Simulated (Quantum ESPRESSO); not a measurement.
# Band extrema and thermoelectric coefficients of RbCl, part 3 of 6

How do electrons and holes move in RbCl? Find the band edges, their curvature and the transport coefficients against doping.

Quantum ESPRESSO 7.5; DFT LDA, scalar-relativistic, plane waves, PseudoDojo stringent norm-conserving pseudopotentials.

So far, gap on the ground-state mesh (eV): step 2 (a first look on a coarse mesh) 4.52; step 3 (relaxation) 5.10. The relaxed cell has a = 3.785 Å (conventional setting).

## 4. Ground state

The self-consistent density of the unstrained cell, on which its band runs build.

Contents of scf.in:

```
 &control
    calculation='scf',
    prefix='x',
    outdir='./tmp',
    pseudo_dir='./pseudo',
    tprnfor=.true.,
    tstress=.true.,
 /
 &system
    ibrav=0,
    nat=2,
    ntyp=2,
    ecutwfc=56.0,
    occupations='fixed',
    nbnd=10,
 /
 &electrons
    conv_thr=1.0d-12,
    mixing_beta=0.7,
    electron_maxstep=100,
 /
ATOMIC_SPECIES
 Rb     85.4678  Rb.upf
 Cl     35.4500  Cl.upf
CELL_PARAMETERS angstrom
     3.784861856    0.000000000    0.000000000
     0.000000000    3.784861856    0.000000000
     0.000000000    0.000000000    3.784861856
ATOMIC_POSITIONS crystal
 Rb     0.000000000   0.000000000   0.000000000
 Cl     0.500000000   0.500000000   0.500000000
K_POINTS automatic
 6 6 6 0 0 0
```

Run with:

```console
> OMP_NUM_THREADS=1 mpirun -n 4 pw.x -nk 4 -in scf.in > scf.out
```

The log of the run:

```text
[banner, memory and clock lines left out]
Program PWSCF v.7.5

     Message from routine setup:
     using ibrav=0 with symmetry is DISCOURAGED, use correct ibrav instead

     G-vector sticks info

     bravais-lattice index     =            0
     lattice parameter (alat)  =       7.1524  a.u.
     unit-cell volume          =     365.8868 (a.u.)^3
     number of atoms/cell      =            2
     number of atomic types    =            2
     number of electrons       =        16.00
     number of Kohn-Sham states=           10
     kinetic-energy cutoff     =      56.0000  Ry
     charge density cutoff     =     224.0000  Ry
     scf convergence threshold =      1.0E-12
     mixing beta               =       0.7000
     number of iterations used =            8  plain     mixing
     Exchange-correlation= SLA  PW   NOGX NOGC
                           (   1   4   0   0   0   0   0)

     celldm(1)=   7.152352  celldm(2)=   0.000000  celldm(3)=   0.000000
     celldm(4)=   0.000000  celldm(5)=   0.000000  celldm(6)=   0.000000

     crystal axes: (cart. coord. in units of alat)
               a(1) = (   1.000000   0.000000   0.000000 )
               a(2) = (   0.000000   1.000000   0.000000 )
               a(3) = (   0.000000   0.000000   1.000000 )

     reciprocal axes: (cart. coord. in units 2 pi/alat)
               b(1) = (  1.000000  0.000000  0.000000 )
               b(2) = (  0.000000  1.000000  0.000000 )
               b(3) = (  0.000000  0.000000  1.000000 )

     PseudoPot. # 1 for Rb read from file:
     ./pseudo/Rb.upf
     Pseudo is Norm-conserving + core correction, Zval =  9.0
     Using radial grid of 2226 points,  6 beta functions with:
                l(1) =   0
                l(2) =   0
                l(3) =   1
                l(4) =   1
                l(5) =   2
                l(6) =   2

     PseudoPot. # 2 for Cl read from file:
     ./pseudo/Cl.upf
     Pseudo is Norm-conserving + core correction, Zval =  7.0
     Using radial grid of 1016 points,  6 beta functions with:
                l(1) =   0
                l(2) =   0
                l(3) =   1
                l(4) =   1
                l(5) =   2
                l(6) =   2

     atomic species   valence    mass     pseudopotential
     Rb                9.00    85.46780     Rb( 1.00)
     Cl                7.00    35.45000     Cl( 1.00)

     48 Sym. Ops., with inversion, found

   Cartesian axes

     site n.     atom                  positions (alat units)
         1        Rb     tau(   1) = (   0.0000000   0.0000000   0.0000000  )
         2        Cl     tau(   2) = (   0.5000000   0.5000000   0.5000000  )

     number of k points=    20
                       cart. coord. in units 2pi/alat
        k(    1) = (   0.0000000   0.0000000   0.0000000), wk =   0.0092593
        k(    2) = (   0.0000000   0.0000000   0.1666667), wk =   0.0555556
        k(    3) = (   0.0000000   0.0000000   0.3333333), wk =   0.0555556
        k(    4) = (   0.0000000   0.0000000  -0.5000000), wk =   0.0277778
        k(    5) = (   0.0000000   0.1666667   0.1666667), wk =   0.1111111
        k(    6) = (   0.0000000   0.1666667   0.3333333), wk =   0.2222222
        k(    7) = (   0.0000000   0.1666667  -0.5000000), wk =   0.1111111
        k(    8) = (   0.0000000   0.3333333   0.3333333), wk =   0.1111111
        k(    9) = (   0.0000000   0.3333333  -0.5000000), wk =   0.1111111
        k(   10) = (   0.0000000  -0.5000000  -0.5000000), wk =   0.0277778
        k(   11) = (   0.1666667   0.1666667   0.1666667), wk =   0.0740741
        k(   12) = (   0.1666667   0.1666667   0.3333333), wk =   0.2222222
        k(   13) = (   0.1666667   0.1666667  -0.5000000), wk =   0.1111111
        k(   14) = (   0.1666667   0.3333333   0.3333333), wk =   0.2222222
        k(   15) = (   0.1666667   0.3333333  -0.5000000), wk =   0.2222222
        k(   16) = (   0.1666667  -0.5000000  -0.5000000), wk =   0.0555556
        k(   17) = (   0.3333333   0.3333333   0.3333333), wk =   0.0740741
        k(   18) = (   0.3333333   0.3333333  -0.5000000), wk =   0.1111111
        k(   19) = (   0.3333333  -0.5000000  -0.5000000), wk =   0.0555556
        k(   20) = (  -0.5000000  -0.5000000  -0.5000000), wk =   0.0092593

     Dense  grid:    20719 G-vectors     FFT dimensions: (  36,  36,  36)

     Initial potential from superposition of free atoms

     starting charge      15.9799, renormalised to      16.0000
     Starting wfcs are    9 randomized atomic wfcs +    1 random wfcs

     per-process dynamical memory:    16.3 Mb

     Self-consistent Calculation

     iteration #  1     ecut=    56.00 Ry     beta= 0.70
     Davidson diagonalization with overlap
     ethr =  1.00E-02,  avg # of iterations =  5.2

     Threshold (ethr) on eigenvalues was too large:
     Diagonalizing with lowered threshold

     Davidson diagonalization with overlap
     ethr =  3.94E-04,  avg # of iterations =  1.8

     total energy              =     -87.28232828 Ry
     estimated scf accuracy    <       0.06026313 Ry

     iteration #  2     ecut=    56.00 Ry     beta= 0.70
     Davidson diagonalization with overlap
     ethr =  3.77E-04,  avg # of iterations =  2.2

     total energy              =     -87.30110983 Ry
     estimated scf accuracy    <       0.02013662 Ry

     iteration #  3     ecut=    56.00 Ry     beta= 0.70
     Davidson diagonalization with overlap
     ethr =  1.26E-04,  avg # of iterations =  2.2

     total energy              =     -87.30493979 Ry
     estimated scf accuracy    <       0.00020699 Ry

     iteration #  4     ecut=    56.00 Ry     beta= 0.70
     Davidson diagonalization with overlap
     ethr =  1.29E-06,  avg # of iterations =  7.0

     total energy              =     -87.30498890 Ry
     estimated scf accuracy    <       0.00001822 Ry

     iteration #  5     ecut=    56.00 Ry     beta= 0.70
     Davidson diagonalization with overlap
     ethr =  1.14E-07,  avg # of iterations =  2.0

     total energy              =     -87.30499147 Ry
     estimated scf accuracy    <       0.00000107 Ry

     iteration #  6     ecut=    56.00 Ry     beta= 0.70
     Davidson diagonalization with overlap
     ethr =  6.70E-09,  avg # of iterations =  3.0

     total energy              =     -87.30499193 Ry
     estimated scf accuracy    <       0.00000037 Ry

     iteration #  7     ecut=    56.00 Ry     beta= 0.70
     Davidson diagonalization with overlap
     ethr =  2.28E-09,  avg # of iterations =  2.0

     total energy              =     -87.30499200 Ry
     estimated scf accuracy    <          1.6E-10 Ry

     iteration #  8     ecut=    56.00 Ry     beta= 0.70
     Davidson diagonalization with overlap
     ethr =  9.92E-13,  avg # of iterations =  6.5

     total energy              =     -87.30499200 Ry
     estimated scf accuracy    <          1.8E-10 Ry

     iteration #  9     ecut=    56.00 Ry     beta= 0.70
     Davidson diagonalization with overlap
     ethr =  9.92E-13,  avg # of iterations =  1.9

     total energy              =     -87.30499200 Ry
     estimated scf accuracy    <          3.7E-11 Ry

     iteration # 10     ecut=    56.00 Ry     beta= 0.70
     Davidson diagonalization with overlap
     ethr =  2.32E-13,  avg # of iterations =  2.1

     End of self-consistent calculation

          k = 0.0000 0.0000 0.0000 (  2553 PWs)   bands (ev):

   -20.8753  -9.0756  -4.7369  -4.7369  -4.7369   3.3669   3.3669   3.3669
     8.5409   9.2448

          k = 0.0000 0.0000 0.1667 (  2577 PWs)   bands (ev):

   -20.8601  -9.0920  -4.8133  -4.7089  -4.7089   2.8033   3.3191   3.3191
     9.2904   9.9877

          k = 0.0000 0.0000 0.3333 (  2605 PWs)   bands (ev):

   -20.8294  -9.1326  -4.9352  -4.6518  -4.6518   1.9227   3.2194   3.2194
    10.1817  10.8394

          k = 0.0000 0.0000-0.5000 (  2594 PWs)   bands (ev):

   -20.8139  -9.1568  -4.9812  -4.6227  -4.6227   1.5500   3.1674   3.1674
    10.7964  11.9603

          k = 0.0000 0.1667 0.1667 (  2594 PWs)   bands (ev):

   -20.8453  -9.0851  -4.9141  -4.7184  -4.6833   2.6460   3.0765   3.2997
     9.7950   9.9284

          k = 0.0000 0.1667 0.3333 (  2608 PWs)   bands (ev):

   -20.8155  -9.0785  -5.0464  -4.7822  -4.6309   2.0712   2.9869   3.2560
    10.4283  10.8194

          k = 0.0000 0.1667-0.5000 (  2578 PWs)   bands (ev):

   -20.8004  -9.0791  -5.0773  -4.8384  -4.6043   1.7969   2.9703   3.2318
    10.7042  11.5717

          k = 0.0000 0.3333 0.3333 (  2606 PWs)   bands (ev):

   -20.7875  -8.9669  -5.2485  -5.0441  -4.5886   2.2824   2.6685   3.3302
    10.0485  10.7937

          k = 0.0000 0.3333-0.5000 (  2590 PWs)   bands (ev):

   -20.7734  -8.9095  -5.2892  -5.2282  -4.5671   2.2737   2.6463   3.3677
     9.8297  10.6143

          k = 0.0000-0.5000-0.5000 (  2624 PWs)   bands (ev):

   -20.7598  -8.8157  -5.4067  -5.4067  -4.5483   2.5123   2.5123   3.4396
     9.3837  10.2351

          k = 0.1667 0.1667 0.1667 (  2593 PWs)   bands (ev):

   -20.8309  -9.0635  -4.8800  -4.8800  -4.6782   2.6712   3.0079   3.0079
    10.3000  10.6220

          k = 0.1667 0.1667 0.3333 (  2604 PWs)   bands (ev):

   -20.8019  -9.0250  -5.0756  -4.8099  -4.7722   2.2086   2.8654   3.0640
    11.0183  11.0399

          k = 0.1667 0.1667-0.5000 (  2596 PWs)   bands (ev):

   -20.7873  -9.0087  -5.1379  -4.8444  -4.7739   1.9536   2.7916   3.1577
    11.2802  11.3989

          k = 0.1667 0.3333 0.3333 (  2577 PWs)   bands (ev):

   -20.7745  -8.9142  -5.2031  -5.0587  -4.7698   2.3281   2.5404   2.9870
    10.7176  11.4364

          k = 0.1667 0.3333-0.5000 (  2586 PWs)   bands (ev):

   -20.7606  -8.8569  -5.2767  -5.1858  -4.7478   2.2288   2.4760   3.0358
    10.4520  11.2160

          k = 0.1667-0.5000-0.5000 (  2588 PWs)   bands (ev):

   -20.7472  -8.7743  -5.3561  -5.3561  -4.7205   2.3510   2.3510   2.9670
    10.1228  11.0815

          k = 0.3333 0.3333 0.3333 (  2566 PWs)   bands (ev):

   -20.7482  -8.8042  -5.1087  -5.1087  -5.0917   2.2817   2.2817   2.5275
    11.5373  12.4018

          k = 0.3333 0.3333-0.5000 (  2586 PWs)   bands (ev):

   -20.7349  -8.7466  -5.2570  -5.1221  -5.0597   2.1056   2.1512   2.4783
    11.6210  11.9956

          k = 0.3333-0.5000-0.5000 (  2548 PWs)   bands (ev):

   -20.7219  -8.6886  -5.2504  -5.2504  -5.0431   2.0308   2.0308   2.1998
    11.9579  12.6749

          k =-0.5000-0.5000-0.5000 (  2512 PWs)   bands (ev):

   -20.7092  -8.6444  -5.1951  -5.1951  -5.1951   1.8716   1.8716   1.8716
    13.3178  13.3179

     highest occupied, lowest unoccupied level (ev):     3.4396    8.5409

!    total energy              =     -87.30499200 Ry
     estimated scf accuracy    <          2.3E-13 Ry

     The total energy is the sum of the following terms:
     one-electron contribution =     -10.16513045 Ry
     hartree contribution      =      11.65082237 Ry
     xc contribution           =     -23.09305281 Ry
     ewald contribution        =     -65.69763111 Ry

     convergence has been achieved in  10 iterations

     Forces acting on atoms (cartesian axes, Ry/au):

     atom    1 type  1   force =     0.00000000    0.00000000    0.00000000
     atom    2 type  2   force =     0.00000000    0.00000000    0.00000000

     Total force =     0.000000     Total SCF correction =     0.000000

     Computing stress (Cartesian axis) and pressure

          total   stress  (Ry/bohr**3)                   (kbar)     P=       -0.19
  -0.00000131   0.00000000   0.00000000           -0.19        0.00        0.00
   0.00000000  -0.00000131   0.00000000            0.00       -0.19        0.00
   0.00000000   0.00000000  -0.00000131            0.00        0.00       -0.19

     XML data file, charge density, pseudopotentials, collected wavefunctions
```

The job ended after 2.6 s (4 MPI ranks of Arm Neoverse V2, shared host; peak memory 0.08 GiB).

At this level the gap is 5.10 eV on the k-mesh of the self-consistent run, which can miss the band edges.

## 5. Bands over the whole zone

Transport needs the bands over the whole zone. They are solved at fixed density on 18×18×18 points, with empty bands.

Contents of nscf.in:

```
 &control
  verbosity = 'high'
    calculation='nscf',
    prefix='x',
    outdir='./tmp',
    pseudo_dir='./pseudo',
 /
 &system
  nbnd = 16
    ibrav=0,
    nat=2,
    ntyp=2,
    ecutwfc=56.0,
    occupations='fixed',
 /
 &electrons
  diago_full_acc = .true.
  diago_thr_init = 1.0d-9
    conv_thr=1.0d-12,
    mixing_beta=0.7,
    electron_maxstep=100,
 /
ATOMIC_SPECIES
 Rb     85.4678  Rb.upf
 Cl     35.4500  Cl.upf
CELL_PARAMETERS angstrom
     3.784861856    0.000000000    0.000000000
     0.000000000    3.784861856    0.000000000
     0.000000000    0.000000000    3.784861856
ATOMIC_POSITIONS crystal
 Rb     0.000000000   0.000000000   0.000000000
 Cl     0.500000000   0.500000000   0.500000000
K_POINTS automatic
 18 18 18 0 0 0
```

Run with:

```console
> OMP_NUM_THREADS=1 mpirun -n 4 pw.x -nk 4 -in nscf.in > nscf.out
```

The log of the run:

```text
[banner, memory and clock lines left out]
Program PWSCF v.7.5

     Atomic positions and unit cell read from directory:
     ./tmp/x.save/

     Message from routine setup:
     using ibrav=0 with symmetry is DISCOURAGED, use correct ibrav instead

     G-vector sticks info

     bravais-lattice index     =            0
     lattice parameter (alat)  =       7.1524  a.u.
     unit-cell volume          =     365.8868 (a.u.)^3
     number of atoms/cell      =            2
     number of atomic types    =            2
     number of electrons       =        16.00
     number of Kohn-Sham states=           16
     kinetic-energy cutoff     =      56.0000  Ry
     charge density cutoff     =     224.0000  Ry
     Exchange-correlation= SLA  PW   NOGX NOGC
                           (   1   4   0   0   0   0   0)

     celldm(1)=   7.152352  celldm(2)=   0.000000  celldm(3)=   0.000000
     celldm(4)=   0.000000  celldm(5)=   0.000000  celldm(6)=   0.000000

     crystal axes: (cart. coord. in units of alat)
               a(1) = (   1.000000   0.000000   0.000000 )
               a(2) = (   0.000000   1.000000   0.000000 )
               a(3) = (   0.000000   0.000000   1.000000 )

     reciprocal axes: (cart. coord. in units 2 pi/alat)
               b(1) = (  1.000000  0.000000  0.000000 )
               b(2) = (  0.000000  1.000000  0.000000 )
               b(3) = (  0.000000  0.000000  1.000000 )

     PseudoPot. # 1 for Rb read from file:
     ./pseudo/Rb.upf
     Pseudo is Norm-conserving + core correction, Zval =  9.0
     Using radial grid of 2226 points,  6 beta functions with:
                l(1) =   0
                l(2) =   0
                l(3) =   1
                l(4) =   1
                l(5) =   2
                l(6) =   2

     PseudoPot. # 2 for Cl read from file:
     ./pseudo/Cl.upf
     Pseudo is Norm-conserving + core correction, Zval =  7.0
     Using radial grid of 1016 points,  6 beta functions with:
                l(1) =   0
                l(2) =   0
                l(3) =   1
                l(4) =   1
                l(5) =   2
                l(6) =   2

     atomic species   valence    mass     pseudopotential
     Rb                9.00    85.46780     Rb( 1.00)
     Cl                7.00    35.45000     Cl( 1.00)

     48 Sym. Ops., with inversion, found

   Cartesian axes

     site n.     atom                  positions (alat units)
         1        Rb     tau(   1) = (   0.0000000   0.0000000   0.0000000  )
         2        Cl     tau(   2) = (   0.5000000   0.5000000   0.5000000  )

   Crystallographic axes

     site n.     atom                  positions (cryst. coord.)
         1        Rb     tau(   1) = (  0.0000000  0.0000000  0.0000000  )
         2        Cl     tau(   2) = (  0.5000000  0.5000000  0.5000000  )

     number of k points=   220
                       cart. coord. in units 2pi/alat
        k(    1) = (   0.0000000   0.0000000   0.0000000), wk =   0.0003429
        k(    2) = (   0.0000000   0.0000000   0.0555556), wk =   0.0020576
        k(    3) = (   0.0000000   0.0000000   0.1111111), wk =   0.0020576
        k(    4) = (   0.0000000   0.0000000   0.1666667), wk =   0.0020576
        k(    5) = (   0.0000000   0.0000000   0.2222222), wk =   0.0020576
        k(    6) = (   0.0000000   0.0000000   0.2777778), wk =   0.0020576
        [...]

                       cryst. coord.
        k(    1) = (   0.0000000   0.0000000   0.0000000), wk =   0.0003429
        k(    2) = (   0.0000000   0.0000000   0.0555556), wk =   0.0020576
        k(    3) = (   0.0000000   0.0000000   0.1111111), wk =   0.0020576
        k(    4) = (   0.0000000   0.0000000   0.1666667), wk =   0.0020576
        k(    5) = (   0.0000000   0.0000000   0.2222222), wk =   0.0020576
        k(    6) = (   0.0000000   0.0000000   0.2777778), wk =   0.0020576
        [...]

     Dense  grid:    20719 G-vectors     FFT dimensions: (  36,  36,  36)

     Dynamical RAM for                 wfc:       0.63 MB

     Dynamical RAM for     wfc (w. buffer):       0.63 MB

     Dynamical RAM for           str. fact:       0.63 MB

     Dynamical RAM for           local pot:       0.00 MB

     Dynamical RAM for          nlocal pot:       1.42 MB

     Dynamical RAM for                qrad:       2.40 MB

     Dynamical RAM for          rho,v,vnew:       2.02 MB

     Dynamical RAM for           G-vectors:       1.34 MB

     Dynamical RAM for          h,s,v(r/c):       0.05 MB

     Dynamical RAM for          <psi|beta>:       0.01 MB

     Dynamical RAM for                 psi:       1.26 MB

     Dynamical RAM for                hpsi:       1.26 MB

     Dynamical RAM for      wfcinit/wfcrot:       1.27 MB

     The potential is recalculated from file :
     ./tmp/x.save/charge-density

     Starting wfcs are    9 randomized atomic wfcs +    7 random wfcs

     Band Structure Calculation
     Davidson diagonalization with overlap

     Computing kpt #:     1  of    55 on this pool

     Computing kpt #:     2  of    55 on this pool

     Computing kpt #:     3  of    55 on this pool

     Computing kpt #:     4  of    55 on this pool

     Computing kpt #:     5  of    55 on this pool

     Computing kpt #:     6  of    55 on this pool

     Computing kpt #:     7  of    55 on this pool

     Computing kpt #:     8  of    55 on this pool

     Computing kpt #:     9  of    55 on this pool

     Computing kpt #:    10  of    55 on this pool

     Computing kpt #:    11  of    55 on this pool

     Computing kpt #:    12  of    55 on this pool

     Computing kpt #:    13  of    55 on this pool

     Computing kpt #:    14  of    55 on this pool

     Computing kpt #:    15  of    55 on this pool

     Computing kpt #:    16  of    55 on this pool

[...]
Computing kpt #:    48  of    55 on this pool

     Computing kpt #:    49  of    55 on this pool

     Computing kpt #:    50  of    55 on this pool

     Computing kpt #:    51  of    55 on this pool

     Computing kpt #:    52  of    55 on this pool

     Computing kpt #:    53  of    55 on this pool

     Computing kpt #:    54  of    55 on this pool

     Computing kpt #:    55  of    55 on this pool

     ethr =  1.00E-09,  avg # of iterations = 40.9

     End of band structure calculation

          k = 0.0000 0.0000 0.0000 (  2553 PWs)   bands (ev):

   -20.8753  -9.0756  -4.7369  -4.7369  -4.7369   3.3669   3.3669   3.3669
     8.5409   9.2448   9.2448  14.6465  14.6465  14.6465  17.5966  17.5966

          k = 0.0000 0.0000 0.0556 (  2557 PWs)   bands (ev):

   -20.8735  -9.0774  -4.7467  -4.7336  -4.7336   3.2917   3.3612   3.3612
     8.6354   9.2727   9.3333  14.6205  14.6205  14.6700  17.3640  17.6484

          k = 0.0000 0.0000 0.1111 (  2581 PWs)   bands (ev):

   -20.8682  -9.0829  -4.7740  -4.7239  -4.7239   3.0875   3.3447   3.3447
     8.8992   9.3558   9.5903  14.5531  14.5531  14.7401  16.8034  17.8007

          k = 0.0000 0.0000 0.1667 (  2577 PWs)   bands (ev):

   -20.8601  -9.0920  -4.8133  -4.7089  -4.7089   2.8033   3.3191   3.3191
     9.2904   9.4928   9.9892  14.4690  14.4690  14.8545  16.1105  18.0392

     [... levels at further points cut ...]
          k =-0.5000-0.5000-0.5000 (  2512 PWs)   bands (ev):

   -20.7092  -8.6444  -5.1951  -5.1951  -5.1951   1.8716   1.8716   1.8716
    13.3178  13.3178  13.3178  13.5995  13.5995  13.5995  17.6613  17.6613

     highest occupied, lowest unoccupied level (ev):     3.4396    8.5409

     XML data file, pseudopotentials, collected wavefunctions
```

The job ended after 20 s (4 MPI ranks; peak memory 0.08 GiB; 81 s of CPU time).

This step gave:

```
gap on the band mesh : 5.101 eV
```

(Part 3 of 6 ends here.)

[Launcher and loader lines and one remark on files are left out of these logs.]

[Logs are printed without paths, hosts, clocks, repeated set-up lines and the standing remarks that a program may print on its own settings, such as how far it seeks lower states.]

[Hosts, paths, dates, database ids (printed as entryN), source tags and the programs' standing remarks are cut or masked in the printed files.]
